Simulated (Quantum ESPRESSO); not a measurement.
# Li2O (Fm-3m): interpolated phonons against the q mesh, part 4 of 4

How many wavevectors do the phonons of Li2O (Fm-3m) need?

Quantum ESPRESSO 7.5; DFT LDA, scalar-relativistic, plane waves, PseudoDojo norm-conserving pseudopotentials.

So far. Step 9 (Zone-centre analysis): The rule moves no optical mode by more than 0.1 cm⁻¹. Step 10 (Modes along a direction of q (1 0 0)): The field moves one mode, from 481 to 742 cm⁻¹; the others stay. The relaxed cell has a = 4.491 Å (conventional setting).

## 18. Dispersion, q mesh 2×2×2

From the force constants any wavevector is cheap; points of the mesh come back as solved, but for the sum rule and, in polar crystals, the LO-TO term at Γ; the rest is interpolation.

Contents of matdyn.in:

```
 &input
    asr='simple',
    flfrc='x.fc',
    flfrq='x.freq',
    flvec='x.modes',
    q_in_band_form=.true.,
    q_in_cryst_coord=.true.,
 /
8
  0.0000000   0.0000000   0.0000000  12  ! GAMMA
 -0.0000000   0.5000000   0.5000000  12  ! X
 -0.0000000   0.6250000   0.3750000   1  ! U
 -0.3750000   0.3750000   0.0000000  12  ! K
  0.0000000   0.0000000   0.0000000  12  ! GAMMA
 -0.0000000   0.5000000   0.0000000  12  ! L
 -0.2500000   0.5000000   0.2500000  12  ! W
 -0.0000000   0.5000000   0.5000000   1  ! X
```

Launch:

```sh
$ matdyn.x -in matdyn.in > matdyn.out
```

Numbers of over 12 decimals in the logs are rounded to 6 here.

Output:

```text
[banner, memory and clock lines left out]
Program MATDYN v.7.5

 mass for atomic type   1 not given; uses mass from file x.fc
 mass for atomic type   2 not given; uses mass from file x.fc
```

Wall time 0.5 s (1 thread of Arm Neoverse V1, shared host).

Matdyn.x, sum rule simple. The phonon branches at the labelled points (cm⁻¹):

```csv
point,branch 1,branch 2,branch 3,branch 4,branch 5,branch 6,branch 7,branch 8,branch 9
Γ,0,0,0,481,481,563,563,563,742
halfway,200,200,358,436,436,439,593,593,741
X,264,308,308,386,386,489,620,620,757
halfway,265,320,329,382,398,480,613,620,746
U,271,352,368,379,423,457,594,620,718
jump to K,271,352,368,379,423,457,594,620,718
halfway,208,251,344,431,492,512,526,601,688
Γ,0,0,0,481,481,563,563,563,742
halfway,198,198,290,479,479,542,542,560,694
L,289,289,438,483,483,509,509,589,595
halfway,315,330,356,410,459,506,516,642,659
W,267,302,392,433,433,492,492,680,695
halfway,265,305,372,389,399,472,586,639,737
X,264,308,308,386,386,489,620,620,757
```

The phonon branches as a text plot (rows in cm⁻¹):

```
    741 |****************          *******                   ****
    710 |                ***     **       ***             ***
    678 |                   *****            *         *****
    646 |                    *                **     **     ***
    615 |       ************* ***               *  ***         **
    583 |   ****         ***     ***            ****         **
    552 |***                ***  ***************            *
    520 |   **                 ****          **********    *
    489 |***  *    ******     * *******************    ****   ***
    457 |   ***   *      ******* ***               ******  ***
    426 |      ***       ********               **** ********
    394 |       * ******* *** **               *    *    ********
    363 |      * *       ***                  *      ****     *
    331 |         *    ***  **  *            *       ***       *
    300 |     *    ****       *  *          *    ***** **********
    268 |    *   ** ************               **        ********
    236 |       *              ** *        * **
    205 |   *  *                ** *      * *
    173 |     *                  **        *
    142 |  * *                    ***    **
    110 |   *                      *    **
     79 | **                        *** *
     47 | *                          **
     16 |*                             *
         Γ           X  U|K            Γ         L        W     X
```

## 19. Sums over the zone, q mesh 2×2×2

Sums over the zone need many more wavevectors than were solved, so the interpolation is sampled on a dense mesh.

Contents of matdyn.in:

```
 &input
    asr='simple',
    flfrc='x.fc',
    dos=.true.,
    fldos='x.dos',
    nk1=17,
    nk2=17,
    nk3=17,
    deltaE=1.0,
 /
```

Launch:

```sh
$ matdyn.x -in matdyn.in > matdyn.out
```

Output:

```text
[banner, memory and clock lines left out]
Program MATDYN v.7.5

 mass for atomic type   1 not given; uses mass from file x.fc
 mass for atomic type   2 not given; uses mass from file x.fc
```

The job ended after 20 s (1 thread).

The phonon density of states has structure finer than the step of the table below, so its rows give means over 20 cm⁻¹, whole bins alone (the curve runs from 0 to 755 cm⁻¹). Peaks (cm⁻¹: height): total 280.0: 0.0276, 305.0: 0.0251, 415.0: 0.0347, 465.0: 0.0334, 530.0: 0.0188, 620.0: 0.0195; Li 275.0: 0.0207, 305.0: 0.0159, 370.0: 0.00876, 480.0: 0.0156, 510.0: 0.0144, 530.0: 0.0171, 620.0: 0.0189; O 295.0: 0.00933, 415.0: 0.0219, 440.0: 0.0177, 465.0: 0.0187.

Tetrahedra. Table of phonon density of states by wavenumber; means over each step; values in 1/cm⁻¹/cell:

| wavenumber (cm⁻¹) | total | Li | O |
| --- | --- | --- | --- |
| 20 | 1.3e-5 | 3.8e-6 | 6.3e-6 |
| 40 | 6.4e-5 | 2.8e-5 | 3.5e-5 |
| 60 | 2.3e-4 | 1.1e-4 | 1.3e-4 |
| 80 | 4.4e-4 | 2.0e-4 | 2.4e-4 |
| 100 | 7.5e-4 | 3.5e-4 | 4.0e-4 |
| 120 | 0.00109 | 5.0e-4 | 5.8e-4 |
| 140 | 0.00160 | 7.4e-4 | 8.6e-4 |
| 160 | 0.00216 | 0.00100 | 0.00116 |
| 180 | 0.00294 | 0.00137 | 0.00157 |
| 200 | 0.00389 | 0.00182 | 0.00206 |
| 220 | 0.00517 | 0.00246 | 0.00272 |
| 240 | 0.00697 | 0.00339 | 0.00358 |
| 260 | 0.0114 | 0.00656 | 0.00483 |
| 280 | 0.0248 | 0.0176 | 0.00718 |
| 300 | 0.0212 | 0.0122 | 0.00902 |
| 320 | 0.0196 | 0.0120 | 0.00755 |
| 340 | 0.0115 | 0.00648 | 0.00501 |
| 360 | 0.0147 | 0.00735 | 0.00736 |
| 380 | 0.0178 | 0.00814 | 0.00963 |
| 400 | 0.0192 | 0.00709 | 0.0121 |
| 420 | 0.0312 | 0.0125 | 0.0186 |
| 440 | 0.0283 | 0.0131 | 0.0152 |
| 460 | 0.0305 | 0.0141 | 0.0163 |
| 480 | 0.0230 | 0.0143 | 0.00866 |
| 500 | 0.0156 | 0.0122 | 0.00338 |
| 520 | 0.0129 | 0.0116 | 0.00132 |
| 540 | 0.0157 | 0.0147 | 0.00100 |
| 560 | 0.0147 | 0.0143 | 3.6e-4 |
| 580 | 0.0162 | 0.0158 | 3.3e-4 |
| 600 | 0.0158 | 0.0154 | 4.4e-4 |
| 620 | 0.0178 | 0.0172 | 5.7e-4 |
| 640 | 0.0126 | 0.0119 | 6.6e-4 |
| 660 | 0.0107 | 0.00968 | 0.00101 |
| 680 | 0.0109 | 0.00947 | 0.00146 |
| 700 | 0.0113 | 0.00961 | 0.00167 |
| 720 | 0.0101 | 0.00824 | 0.00185 |
| 740 | 0.00657 | 0.00560 | 9.7e-4 |

## 20. Side by side: q mesh 4x4x4 and q mesh 2x2x2

Worked out from the results:

| Item | Value |
| --- | --- |
| root-mean-square difference on the path | 5 cm⁻¹ |
| largest difference on the path | 26.5 cm⁻¹ |

The two runs side by side. Further quantities:

| quantity | q mesh 4x4x4 | q mesh 2x2x2 |
| --- | --- | --- |
| CPU time (s, shared host) | 5400 | 860 |

## 21. Phonons on a q mesh, q mesh 3×3×3

Linear response treats each wavevector in the unit cell, with no supercell; the 3×3×3 mesh fixes the range of the force constants to be had.

It starts from a fresh copy of the ground state of step 4.

Contents of ph.in:

```
phonons
 &inputph
    prefix='x',
    outdir='./tmp',
    fildyn='x.dyn',
    tr2_ph=1.0d-18,
    epsil=.true.,
    ldisp=.true.,
    nq1=3,
    nq2=3,
    nq3=3,
 /
```

Launch:

```sh
$ OMP_NUM_THREADS=1 mpirun -n 4 ph.x -nk 4 -in ph.in > ph.out
```

Output:

```text
[banners, grids, parts of the stress and lines that vanish by symmetry left out]
[banner, memory and clock lines left out]
Program PHONON v.7.5

[...]
Exchange-correlation= PW
                           (   1   4   0   0   0   0   0)
[...]
(   4 q-points):
[...]
kinetic-energy cut-off    =      84.0000  Ry
     charge density cut-off    =     336.0000  Ry
     convergence threshold     =      1.0E-18
[...]
Exchange-correlation= PW
                           (   1   4   0   0   0   0   0)
[...]
q = (   0.0000000   0.0000000   0.0000000 )
     49 Sym.Ops. (with q -> -q+G )
     G cutoff =  613.0302  (  16049 G-vectors)     FFT grid: ( 36, 36, 36)
     number of k points=    29
[...]
Mode symmetry, O_h (m-3m)  point group:
[...]
Dielectric constant
[...]
End of electric fields calculation
          Dielectric constant in cartesian axis
[...]
Convergence has been achieved
[...]
q = (    0.666666667  -0.000000000   0.666666667 )
[...]
freq (    2) =      10.539506 [THz] =     351.560063 [cm-1]
     freq (    3) =      11.530089 [THz] =     384.602366 [cm-1]
     freq (    4) =      12.362243 [THz] =     412.360034 [cm-1]
     freq (    5) =      13.165462 [THz] =     439.152530 [cm-1]
     freq (    6) =      13.613112 [THz] =     454.084555 [cm-1]
     freq (    7) =      17.171809 [THz] =     572.789884 [cm-1]
     freq (    8) =      18.555910 [THz] =     618.958517 [cm-1]
     freq (    9) =      20.670668 [THz] =     689.499281 [cm-1]
[...]
Mode symmetry, C_2v (mm2)  point group:
     freq (   1-   1) =        275.7  [cm-1]   --> B_2  D_4  S_4
     freq (   2-   2) =        351.6  [cm-1]   --> B_1  D_3  S_3
     freq (   3-   3) =        384.6  [cm-1]   --> A_2  D_2  S_2
     freq (   4-   4) =        412.4  [cm-1]   --> B_2  D_4  S_4
     freq (   5-   5) =        439.2  [cm-1]   --> A_1  D_1  S_1
     freq (   6-   6) =        454.1  [cm-1]   --> B_2  D_4  S_4
     freq (   7-   7) =        572.8  [cm-1]   --> B_1  D_3  S_3
     freq (   8-   8) =        619.0  [cm-1]   --> A_1  D_1  S_1
     freq (   9-   9) =        689.5  [cm-1]   --> A_1  D_1  S_1
```

The job ended after 10 min (4 MPI ranks; 41 min of CPU time).

This step gave:

```
lowest mode on the q mesh (acoustic ones at the zone centre apart) : 242.4 cm⁻¹
```

Frequencies (cm⁻¹) at each irreducible wavevector; negative means imaginary. Frequencies by wavevector:

```csv
q (fractions),star,mode 1,mode 2,mode 3,mode 4,mode 5,mode 6,mode 7,mode 8,mode 9
0 0 0,1,0.41,0.41,0.41,481,481,481,562.8,562.8,562.8
0 0 0.3333,8,242.4,242.4,357.9,481.6,481.6,527.3,527.3,561.9,665.8
0 0.3333 0.3333,6,245.6,245.6,363.4,423.1,425.4,425.4,606.2,606.2,750.9
0 0.3333 -0.3333,12,275.7,351.6,384.6,412.4,439.1,454.1,572.8,619,689.5
```

## 22. Force constants in real space, q mesh 3×3×3

The dynamical matrices of the mesh are Fourier-transformed to force constants in real space, after the long-range dipole part is taken out.

Contents of q2r.in:

```
 &input
    fildyn='x.dyn',
    zasr='simple',
    flfrc='x.fc',
 /
```

Launch:

```sh
$ q2r.x < q2r.in > q2r.out
```

Output:

```text
[banners, grids, parts of the stress and lines that vanish by symmetry left out]
[banner, memory and clock lines left out]
Program Q2R v.7.5

  reading grid info from file x.dyn0

  reading force constants from file x.dyn1
 macroscopic fields = T
   2.89685   0.00000   0.00000
   0.00000   2.89685  -0.00000
[...]
na=            1
[...]
na=            2
[...]
na=            3
[...]
0.00000  -1.77766  -0.00000
   0.00000  -0.00000  -1.77766
  alpha Ewald:    1.824495
  nqs=            1
 q=   0.00000000  0.00000000  0.00000000
  reading force constants from file x.dyn2
  alpha Ewald:    1.824495
  nqs=            8
 q=  -0.33333333  0.33333333 -0.33333333
[...]
reading force constants from file x.dyn3
  alpha Ewald:    1.824495
  nqs=            6
[...]
reading force constants from file x.dyn4
  alpha Ewald:    1.824495
  nqs=           12
[...]
q=   0.00000000  0.66666667 -0.66666667
 q=   0.00000000 -0.66666667 -0.66666667

      q-space grid ok, #points =   27

      fft-check success (sum of imaginary terms < 10^-12)
```

Elapsed: 0.48 s, on 1 thread.

## 23. Interpolated phonon bands, q mesh 3×3×3

From the force constants any wavevector is cheap; points of the mesh come back as solved, but for the sum rule and, in polar crystals, the LO-TO term at Γ; the rest is interpolation.

Contents of matdyn.in:

```
 &input
    asr='simple',
    flfrc='x.fc',
    flfrq='x.freq',
    flvec='x.modes',
    q_in_band_form=.true.,
    q_in_cryst_coord=.true.,
 /
8
  0.0000000   0.0000000   0.0000000  12  ! GAMMA
 -0.0000000   0.5000000   0.5000000  12  ! X
 -0.0000000   0.6250000   0.3750000   1  ! U
 -0.3750000   0.3750000   0.0000000  12  ! K
  0.0000000   0.0000000   0.0000000  12  ! GAMMA
 -0.0000000   0.5000000   0.0000000  12  ! L
 -0.2500000   0.5000000   0.2500000  12  ! W
 -0.0000000   0.5000000   0.5000000   1  ! X
```

Launch:

```sh
$ matdyn.x -in matdyn.in > matdyn.out
```

Output:

```text
[banner, memory and clock lines left out]
Program MATDYN v.7.5

 mass for atomic type   1 not given; uses mass from file x.fc
 mass for atomic type   2 not given; uses mass from file x.fc
```

Wall time 0.51 s (1 thread).

Matdyn.x, sum rule simple. Phonon branches along the path, in cm⁻¹:

```
    point  branch 1  branch 2  branch 3  branch 4  branch 5  branch 6  branch 7  branch 8  branch 9
        Γ         0         0         0       481       481       563       563       563       742
  halfway       191       191       341       441       444       444       594       594       746
        X       263       311       311       394       394       500       616       616       753
  halfway       267       323       329       388       407       492       610       616       742
        U       274       355       370       375       431       471       590       615       713
jump to K       274       355       370       375       431       471       590       615       713
  halfway       202       240       331       440       495       512       527       602       692
        Γ         0         0         0       481       481       563       563       563       742
  halfway       191       191       279       481       481       543       543       563       697
        L       293       293       439       486       486       502       502       585       598
  halfway       317       324       367       413       461       503       518       634       659
        W       277       298       394       445       445       489       489       670       692
  halfway       269       306       371       394       409       484       582       634       732
        X       263       311       311       394       394       500       616       616       753
```

The phonon branches as a text plot (rows in cm⁻¹):

```
    738 |****************          *******                   ****
    706 |                ***    ***       ***             ***
    675 |                   ****             **       ******
    643 |                    *                 **    ***    ***
    612 |       ************* ***                *****         **
    581 |  *****         ***     ****           ****         **
    549 |***                ***  ***************            *
    518 |   **                 ****           **********   *
    487 |***  *    *******    *** ******************   ***** ****
    455 |   ****  *       ***** ****               **********
    424 |       ***     ********                ********** ***
    392 |       *  ****** *** *                *     *   ********
    361 |        *       ***   *              *       ***     *
    330 |      *  *   ***   **  *            *       ***       *
    298 |     *    ****       *  *               ***** **********
    267 |         * ********** *            *  **         *******
    235 |    *   *            *** *        *  *
    204 |      **               **        * **
    173 |   * *                  ***       *
    141 |    *                    **     **
    110 |  **                      **   **
     78 |  *                        *   *
     47 | *                          **
     16 |*                             *
         Γ           X  U|K            Γ         L        W     X
```

## 24. Density of states, q mesh 3×3×3

Sums over the zone need many more wavevectors than were solved, so the interpolation is sampled on a dense mesh.

Contents of matdyn.in:

```
 &input
    asr='simple',
    flfrc='x.fc',
    dos=.true.,
    fldos='x.dos',
    nk1=17,
    nk2=17,
    nk3=17,
    deltaE=1.0,
 /
```

Launch:

```sh
$ matdyn.x -in matdyn.in > matdyn.out
```

Output:

```text
[banner, memory and clock lines left out]
Program MATDYN v.7.5

 mass for atomic type   1 not given; uses mass from file x.fc
 mass for atomic type   2 not given; uses mass from file x.fc
```

It took 20 s on 1 thread.

Numbers from this step:

```yaml
zero_point_energy_per_atom: 85.15 meV
vibrational_entropy_at_300_k: 11.44 J/(mol atoms K)
```

The phonon density of states has structure finer than the step of the table below, so its rows give means over 25 cm⁻¹, whole bins alone (the curve runs from 0 to 750 cm⁻¹). Peaks (cm⁻¹: height): total 280.0: 0.0279, 305.0: 0.0263, 325.0: 0.0230, 420.0: 0.0343, 475.0: 0.0346, 505.0: 0.0229, 615.0: 0.0210; Li 280.0: 0.0209, 305.0: 0.0171, 485.0: 0.0156, 505.0: 0.0184, 530.0: 0.0169, 615.0: 0.0204, 690.0: 0.0107; O 295.0: 0.00971, 370.0: 0.00931, 420.0: 0.0213, 475.0: 0.0194.

Tetrahedra. The phonon density of states by wavenumber; means over each step; values in 1/cm⁻¹/cell:

```csv
wavenumber (cm⁻¹),total,Li,O
25,2.2e-5,1.0e-5,1.3e-5
50,1.5e-4,7.1e-5,8.1e-5
75,4.6e-4,2.1e-4,2.5e-4
100,8.6e-4,4.0e-4,4.7e-4
125,0.00142,6.6e-4,7.6e-4
150,0.00214,9.9e-4,0.00114
175,0.00310,0.00145,0.00164
200,0.00435,0.00206,0.00228
225,0.00606,0.00293,0.00313
250,0.00871,0.00442,0.00429
275,0.0203,0.0139,0.00639
300,0.0227,0.0138,0.00887
325,0.0174,0.0104,0.00697
350,0.00949,0.00541,0.00408
375,0.0161,0.00825,0.00788
400,0.0166,0.00680,0.00978
425,0.0312,0.0124,0.0188
450,0.0283,0.0142,0.0141
475,0.0289,0.0146,0.0143
500,0.0187,0.0137,0.00507
525,0.0146,0.0132,0.00140
550,0.0138,0.0132,5.2e-4
575,0.0163,0.0160,3.3e-4
600,0.0174,0.0169,5.1e-4
625,0.0171,0.0164,6.7e-4
650,0.00933,0.00862,7.1e-4
675,0.0105,0.00907,0.00143
700,0.0111,0.00937,0.00175
725,0.00967,0.00771,0.00197
```

## 25. The two compared: q mesh 4x4x4 and q mesh 3x3x3

Worked out from the results:

```
root-mean-square difference on the path : 3.3 cm⁻¹
largest difference on the path          : 11.3 cm⁻¹
```

The two runs side by side. Further quantities:

```csv
quantity,q mesh 4x4x4,q mesh 3x3x3
"CPU time (s, shared host)",5400,2500
```

## 26. What came out

| Property | Result |
| --- | --- |
| space group after relaxation | Fm-3m |
| volume per atom | 7.55 Å³ |
| gap on the k-mesh | 4.98 eV |
| highest optical zone-centre mode (no LO-TO term) | 562.8 cm⁻¹ |
| lowest optical zone-centre mode | 481.0 cm⁻¹ |
| highest mode moved by the LO-TO term | 741.9 cm⁻¹ |
| mean high-frequency dielectric constant | 2.90 |
| largest Born charge in size (third of the trace) | 1.78 e |
| mean static dielectric constant | 6.89 |
| q mesh | 4×4×4 |
| lowest mode on the q mesh (acoustic ones at the zone centre apart) | 193.1 cm⁻¹ |
| zero-point energy per atom | 85.2 meV |
| heat capacity at 300 K | 16.9 J/(mol atoms K) |
| vibrational entropy at 300 K | 11.4 J/(mol atoms K) |
| imaginary modes on the q mesh | none |

What this shows: On the path the q mesh 1x1x1 and the q mesh 4x4x4 part by 61.5 cm⁻¹ in the root mean square and 202 cm⁻¹ at most; the first costs 4 % of the second's CPU time. On the path the q mesh 2x2x2 and the q mesh 4x4x4 part by 5.0 cm⁻¹ in the root mean square and 26 cm⁻¹ at most; the first costs 16 % of the second's CPU time. On the path the q mesh 3x3x3 and the q mesh 4x4x4 part by 3.3 cm⁻¹ in the root mean square and 11 cm⁻¹ at most; the first costs 46 % of the second's CPU time. The two densest meshes still part, so the bands between solved points are not converged. Each mesh is exact only on its own points: even meshes hold the zone-boundary points at one half, odd ones interpolate them. Li2O (Fm-3m) is dynamically stable on the 4×4×4 mesh; its spectrum reaches 757 cm⁻¹. At the LDA level the optical modes of Li2O (Fm-3m) at the zone centre (no LO-TO term) run from 481 to 563 cm⁻¹. Along the directions run, the highest mode that the macroscopic field moves lies at 742 cm⁻¹. Lattice motion raises the mean dielectric constant from 2.897 to 6.890. The Born charge of O is -1.778 e against a formal charge of -2, somewhat under it. Of the 6 optical modes, 3 are infrared active alone and 3 are Raman active alone; inversion symmetry keeps the two sets apart. These are harmonic frequencies at zero temperature: anharmonic shifts and linewidths and thermal expansion are left out.

Comparison with the measured values:

| quantity | measured | LDA PseudoDojo norm-conserving, Quantum ESPRESSO |
| --- | --- | --- |
| Raman mode, T2g (cm⁻¹) | 520 | 563 (+8.2 %) |

Measured values from arxiv:2306.08735 (2023).

**Verdict.** The Raman mode is off by +8.2 %: a clear miss. The grades are ours: good and fair within 3 and 7 % for the Raman mode. For Raman mode the calculation has a static lattice, without zero-point motion or thermal expansion. Limits of convergence are named above.

[Host names and launcher messages were left out of these logs when they were recorded.]

[Logs are printed without paths, hosts, clocks, repeated set-up lines and the standing remarks that a program may print on its own settings, such as how far it seeks lower states.]

[Hosts, paths, dates, database ids (printed as entryN), source tags and the programs' standing remarks are cut or masked in the printed files.]
